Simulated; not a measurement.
# In2O3 (R-3c): H_O, q = 0, part 2 of 2

How does the lattice of In2O3 (R-3c) respond to H_O at charge 0, and which states lie at the filling edge? The model is a cell of 80 host atoms with 1 O taken out and 1 H put in.

Plane-wave PAW DFT, r2SCAN; relaxation and single points of a defect supercell.

So far: Set-up; Relaxing the atoms, r2SCAN.

### 3. Single point

Level of this step: plane-wave PAW DFT, r2SCAN; single point of a neutral defect supercell on the structure relaxed with r2SCAN; PAW set soft_1.

The relaxed structure is kept and the sampling changed to a 2×2×2 shifted mesh. This run also reports how far each state near the gap is spread, and the spin density at the nuclei.

The sampling is now a 2×2×2 shifted mesh.

File q0_M1.point/input.yaml:

```yaml
crystal:
  checkpoint: "../q0_M1.relax.run"
  host: checkpoint
basis:
  ecutwfc: 500
  xc_grid: 2
hamiltonian:
  xc: r2scan
  pseudopotentials: { kind: paw, paw: { folder: soft_1 } }
kpoints:
  mp_grid: { grid: [2, 2, 2], shift: [0.5, 0.5, 0.5] }
magnetization:
  spin_polarized: true
  initial_magnetization: 1
  spin_locking: { lock_magnetization: hard }
scf:
  occupations: { method: fermi_dirac, width: 0.01 }
  max_iter: 100
output:
  forces: true
  eigenvalues: true
  charged_corrections:
    epsilon: [5.22, 5.22, 4.98]
    static_epsilon: [12.14, 12.14, 15.15]
    defect_position: [0.523294, 0.375, 0.726706]
  eigenstates: { localisation: true }
  populations: true
  efg: {}
checkpoint:
  read: "../q0_M1.relax.run"
  write: "../q0_M1.point.run"
  compress: false
  write_wavefunctions: false
  write_every: 100000
```

The run is started by

```sh
$ dft run input.yaml --threads 4 --pin off --max-ram 15073MiB --backend cpu --events-out ev --progress --plain --runs-dir out
```

Numbers of over 12 decimals in the logs are rounded to 6 here.

The log of the run:

```text
[...]
crystal.checkpoint: the structure is that of <dir>, a `relax` run, at its step 6: its result, under r2scan at a charge of 0 e; 80 atoms read, 0 with a starting moment; crystal.structure_sha256 for this input is
In: output.efg is read without spin–orbit coupling, which moves field gradients at and beside such atoms by some per cent and up to a factor of two; PAW files take it under magnetization.noncollinear and magnetization.spin_orbit
[...]
Crystal: 80 atoms, lattice volume = 1020.616 Å³
Basis set: ecut = 500 eV, 25859 PW (Γ), exchange–correlation on 180×180×180 points (8 copies of the dense FFT grid, shifted against one another)
Bands: 430, of which v1, the nominal top of the filled ones, is band 350 counted from 1 (349 counted from 0)
Symmetry: 1 space group operations
[...]
k-points: 4 of 8 (time reversal used)
[...]
Stability of the state it starts from, as read at its close in the collinear treatment: not read, because the mixer in use, unlike msr1, does not test its closes by its own steps (another_mixer); its run was given moments
Starting moments: Σ|m| = 1 μB on 80 of 80 sites; this step starts from the density that it was given
[...]
SCF iter  10: F=-206339.117751 eV  HF=-206339.117751 eV  |F-HF|=3.03e-9  |Δ(HF+E_count)|=   3.20e-8  Δρ=6.60e-7 (↑5.91e-7 ↓6.60e-7)  dr2=1.15e-8  dr2_τ=1.55e-10  dr2_m=3.82e-10  M=1.000 μB ∫|m|=1.055 μB  ethr=1.18e-11  ⟨swp⟩=3.1  Hψ=8845  notcnv=0
SCF 1 converged in 10 iterations: F = -206339.117751 eV  dr2 = 1.15e-8
[...]
this state was not tested for a lower state beside it, because the mixer in use, unlike msr1, does not test its closes by its own steps (another_mixer; see scf.mixing.algorithm and scf.lower_state_search)
SCF converged after 10 iterations
Magnetization: 1.0000 μB (350.0000 up, 349.0000 down)
Absolute magnetization: 1.0307 μB (∫|ρ↑−ρ↓|, with the PAW one-centre terms)
[...]
Per-site moments (μB) at R_I (Å): [(0.00332514, 0.875698), (0.00287337, 0.877194), (0.00468135, 0.875265), [... 77 left out ...]
Free energy (F): -206339.117751 eV
[...]
Internal energy: -206339.117751 eV  (E = F + TS)
E sigma→0 (E₀):  -206339.117751 eV
Fermi energy:    11.222875 (↑ 11.892843, ↓ 9.619719) eV
[...]
--- Forces (eV/Å), atoms counted from 1 ---
  atom   1  In    -0.00173614     0.00343200    -0.03022754
  atom   2  In     0.00043420    -0.00476127     0.03276402
  [... 3 atoms left out ...]
  atom   6  O      0.00330926    -0.01103566     0.00755399
  [... 4 atoms left out ...]
  atom  11  In     0.01616303     0.00668394     0.07211892
  atom  12  In    -0.00216512     0.01918693    -0.07167919
  [... 5 atoms left out ...]
  atom  18  O      0.02152793    -0.00077676    -0.05935211
  atom  19  O     -0.02356554     0.01809524    -0.04681856
  [... 17 atoms left out ...]
  atom  37  O     -0.01161162    -0.00262211    -0.00883477
  atom  38  O     -0.01178283     0.01834698     0.05999749
  [... 14 atoms left out ...]
  atom  53  In    -0.04590048    -0.01111067     0.07068316
  [... 1 atom left out ...]
  atom  55  H     -0.00123152    -0.00118648     0.00119963
  [... 18 atoms left out ...]
  atom  74  In     0.01381775    -0.04668881    -0.07028396
  [... 6 atoms left out ...]
  max |Σ_I F_I| component: 4.61e-4 eV/Å
--- PAW observables at the nuclei: V_zz in 10²¹ V/m², potentials from the cell's mean, atoms counted from 1 ---
  [... 10 lines on atoms farther from the defect left out ...]
  atom   6  O  V_zz =    -4.198546   η = 0.2072   by run symmetry: allowed
            electrostatic potential = -627.235644 V   contact ρ = 2156.974058 e/Å³   contact ρ_s (e/Å³): all electrons +0.456150, valence +0.448058
  [... 8 lines on atoms farther from the defect left out ...]
  atom  11  In V_zz =   +10.108928   η = 0.1905   by run symmetry: allowed
[...]
atom  12  In V_zz =   +10.108285   η = 0.1916   by run symmetry: allowed
[...]
atom  18  O  V_zz =    -4.995447   η = 0.6022   by run symmetry: allowed
[...]
atom  19  O  V_zz =    -4.488211   η = 0.7354   by run symmetry: allowed
[...]
atom  37  O  V_zz =    -4.200149   η = 0.2068   by run symmetry: allowed
[...]
atom  38  O  V_zz =    -4.997038   η = 0.6016   by run symmetry: allowed
[...]
atom  53  In V_zz =    +7.089977   η = 0.6731   by run symmetry: allowed
[...]
atom  55  H  V_zz =    +0.446492   η = 0.5395   by run symmetry: allowed
[...]
atom  74  In V_zz =    +7.109931   η = 0.6719   by run symmetry: allowed
[...]
--- Band table (eV; the first three rows and the last of 8) ---
[...]
[... further k-points left out ...]
--- Löwdin populations: 80 sites ---
  site symbol       q [e]    m [muB]
     0     In     11.7537     0.0163
     1     In     11.7520     0.0150
  [... 3 atoms left out ...]
     5      O      6.7796     0.0100
  [... 4 atoms left out ...]
    10     In     11.7799     0.0204
    11     In     11.7799     0.0204
  [... 5 atoms left out ...]
    17      O      6.7789     0.0112
    18      O      6.7850     0.0100
  [... 17 atoms left out ...]
    36      O      6.7796     0.0100
    37      O      6.7789     0.0112
  [... 14 atoms left out ...]
    52     In     11.8335     0.0220
  [... 1 atom left out ...]
    54      H      1.2233     0.0099
  [... 18 atoms left out ...]
    73     In     11.8334     0.0220
  [... 6 atoms left out ...]
  spilling = 0.003658 (of n_electrons = 699.000000)
```

It took 8 min on 4 threads of Arm Neoverse V2, shared host; peak memory 11 GiB; 31 min of CPU time.

Reading the cycles: dr2 is the Hartree energy of the density residual (eV), the measure of convergence; HF is the Harris–Foulkes estimate of the energy, which meets the free energy F at convergence.

Under r2SCAN at a 2×2×2 shifted mesh the largest force component on this structure is 0.07 eV/Å.

States next to the filling edge at the first k-point, on the run's own zero (eigenstates.tsv). The participation number counts the atoms that a state is spread over, of 80; bands count from 0.

```csv
spin,band,energy (eV),occupation,participation,largest share on,share
down,343,8.343,1.00,45.3,O36,0.04
down,344,8.361,1.00,42.1,O28,0.04
down,345,8.369,1.00,40.3,O25,0.05
down,346,8.394,1.00,44.4,O69,0.05
down,347,8.396,1.00,42.8,O78,0.04
down,348,8.412,1.00,36.7,O49,0.05
down,349,10.813,0.00,78.1,H55,0.03
down,350,12.440,0.00,71.0,H55,0.03
down,351,12.955,0.00,17.7,H55,0.13
down,352,13.237,0.00,27.5,H55,0.08
down,353,13.750,0.00,50.0,In12,0.05
up,344,8.345,1.00,41.8,O28,0.04
up,345,8.351,1.00,40.4,O25,0.05
up,346,8.376,1.00,45.0,O69,0.04
up,347,8.378,1.00,42.0,O78,0.04
up,348,8.394,1.00,36.7,O10,0.05
up,349,10.776,1.00,78.1,H55,0.02
up,350,12.405,0.00,70.9,H55,0.03
up,351,12.915,0.00,17.7,H55,0.13
up,352,13.203,0.00,27.6,H55,0.08
up,353,13.719,0.00,50.3,In12,0.05
up,354,13.805,0.00,58.2,In24,0.03
```

Valence electrons by atom (Löwdin), nearest atoms first, with the excess over far atoms of the same element, which can also hold differences between inequivalent host sites (the log counts sites from 0):

```csv
atom,distance from the centre (Å),electrons,excess
H55,0.29,1.223,-
In74,2.17,11.833,0.079
In53,2.17,11.834,0.080
In11,2.39,11.780,0.026
In12,2.39,11.780,0.026
O37,2.74,6.780,-0.005
O6,2.74,6.780,-0.005
O38,2.90,6.779,-0.006
```

The atoms' spheres hold 0.51 of the 1 μB, none over 0.02 μB.

Isotropic hyperfine couplings from the contact spin densities (Fermi contact term with core polarisation, no dipolar part), the largest:

```csv
atom,isotope,distance from the centre (Å),contact spin density (e/Å³),A (MHz)
In24,115In,4.75,3.28,479.4
In3,115In,4.75,3.28,479.2
In31,115In,4.86,2.86,418.1
In32,115In,4.86,2.86,418.0
In21,115In,5.14,2.75,401.4
In72,115In,5.15,2.75,401.4
In22,115In,5.15,2.69,392.8
In71,115In,5.16,2.69,392.7
In23,115In,6.15,2.65,387.1
In4,115In,6.15,2.65,387.1
```

### 4. Results

```yaml
charge: 0
total_moment: 1.00 μB, locked in the input
energy_gained_in_the_first_finished_relaxation_of_this_state_as_set_up: 1.69 eV, from the randomly displaced start
largest_displacement_from_the_ideal_sites: 0.29 Å
neighbours_of_h55: In 2.03, In 2.03, In 2.61, In 2.61, O 2.93, O 2.93, O 2.96, O 2.96 Å
move_of_h55_off_its_site: 0.29 Å
states_at_the_filling_edge: highest filled above lowest empty
```

What this shows: At charge 0 the cell relaxes by 1.69 eV from its start (a figure that depends in part on that start) in its first finished relaxation; after the last one (r2SCAN) atoms stand up to 0.29 Å from the ideal sites. The energy fell by 1.690 eV from the randomly displaced start; against the sites as typed, H55 ends farthest off, by 0.29 Å, once the mean shift is taken out. Under r2SCAN at a 2×2×2 shifted mesh, the highest filled level lies above the lowest empty one, over k-points or spin channels, under a smearing of 0.01 eV. Under r2SCAN the spin or a carrier reads as spread out; as far as it is, those hyperfine couplings shrink as the cell grows and aren't those of a centre alone. What this leaves open: r2SCAN makes the gap too small and tends to spread out bound carriers; spin–orbit coupling, which can matter with heavy atoms, is left out.

[Logs are printed without paths, hosts, clocks, repeated set-up lines and the standing remarks that a program may print on its own settings, such as how far it seeks lower states.]

[Hosts, paths, dates, database ids (printed as entryN), source tags and the programs' standing remarks are cut or masked in the printed files.]

[A defect's name tells the site on which it was built; relaxed atoms can leave that site.]

[For some hosts the program warned that the k-mesh of the response run may be too coarse for force constants and the static dielectric constant; such warnings are not shown here.]
